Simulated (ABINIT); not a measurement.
An input for ABINIT 10.8.3 (MgF2 (Sellaite)):

```
acell 3*1.0 Angstrom
rprim 
  4.625000000000 0.000000000000 0.000000000000
  0.000000000000 4.625000000000 0.000000000000
  0.000000000000 0.000000000000 3.052000000000
ntypat 2
znucl 12 9
natom 6
typat 1 1 2 2 2 2
xred 
  0.000000000000 0.000000000000 0.000000000000
  0.500000000000 0.500000000000 0.500000000000
  0.303000000000 0.303000000000 0.000000000000
  0.197000000000 0.803000000000 0.500000000000
  0.697000000000 0.697000000000 0.000000000000
  0.803000000000 0.197000000000 0.500000000000
pp_dirpath "pseudos"
pseudos "Mg.upf, F.upf"
ecut 38
ngkpt 2 2 4
nshiftk 1
shiftk 0 0 0
kptopt 1
chksymbreak 0
istwfk *1
occopt 1
irdwfk 1
optdriver 4
nband 50
gwcalctyp 28
ecutsigx 38
symsigma 0
nkptgw 9
kptgw 
  0.0000000000 0.0000000000 0.0000000000
  0.5000000000 0.0000000000 0.0000000000
  0.5000000000 0.5000000000 0.0000000000
  0.0000000000 0.0000000000 0.2500000000
  0.5000000000 0.0000000000 0.2500000000
  0.5000000000 0.5000000000 0.2500000000
  0.0000000000 0.0000000000 0.5000000000
  0.5000000000 0.0000000000 0.5000000000
  0.5000000000 0.5000000000 0.5000000000
bdgw 
  13 30
  13 30
  13 30
  13 30
  13 30
  13 30
  13 30
  13 30
  13 30
ecuteps 3.2
irdscr 1
ppmodel 1
irdqps 1
rhoqpmix 0.3
indata_prefix "in"
outdata_prefix "out"
tmpdata_prefix "tmp"
```

```sh
OMP_NUM_THREADS=1 mpirun -n 4 abinit run.abi > log
```

Q: Estimate wall time and host memory on 4 MPI ranks of Arm Neoverse N1, shared host.

It took 72 s; on shared hardware allow 36 s to 2.4 min. Peak host memory was 1.6 GiB.

[Paths, hosts, dates, memory and timing lines, banners, echoed tables and standing remarks are left out of the program output.]

[Logs are printed without paths, hosts, clocks, repeated set-up lines and the standing remarks that a program may print on its own settings, such as how far it seeks lower states.]

[Runs of the session that timed out or met a known fault of the program may be left out.]

[Hosts, paths, dates, database ids (printed as entryN), source tags and the programs' standing remarks are cut or masked in the printed files.]

[G0W0 gaps are taken among the corrected bands and points alone; a level outside them can change the order at an edge.]

[Where the unnamed code stands beside ABINIT at settings called matched, ABINIT's density can come from a denser mesh and the files from another edition; pairs whose starting gaps differed by over 0.03 eV were left out, so agreement reads better than it is.]
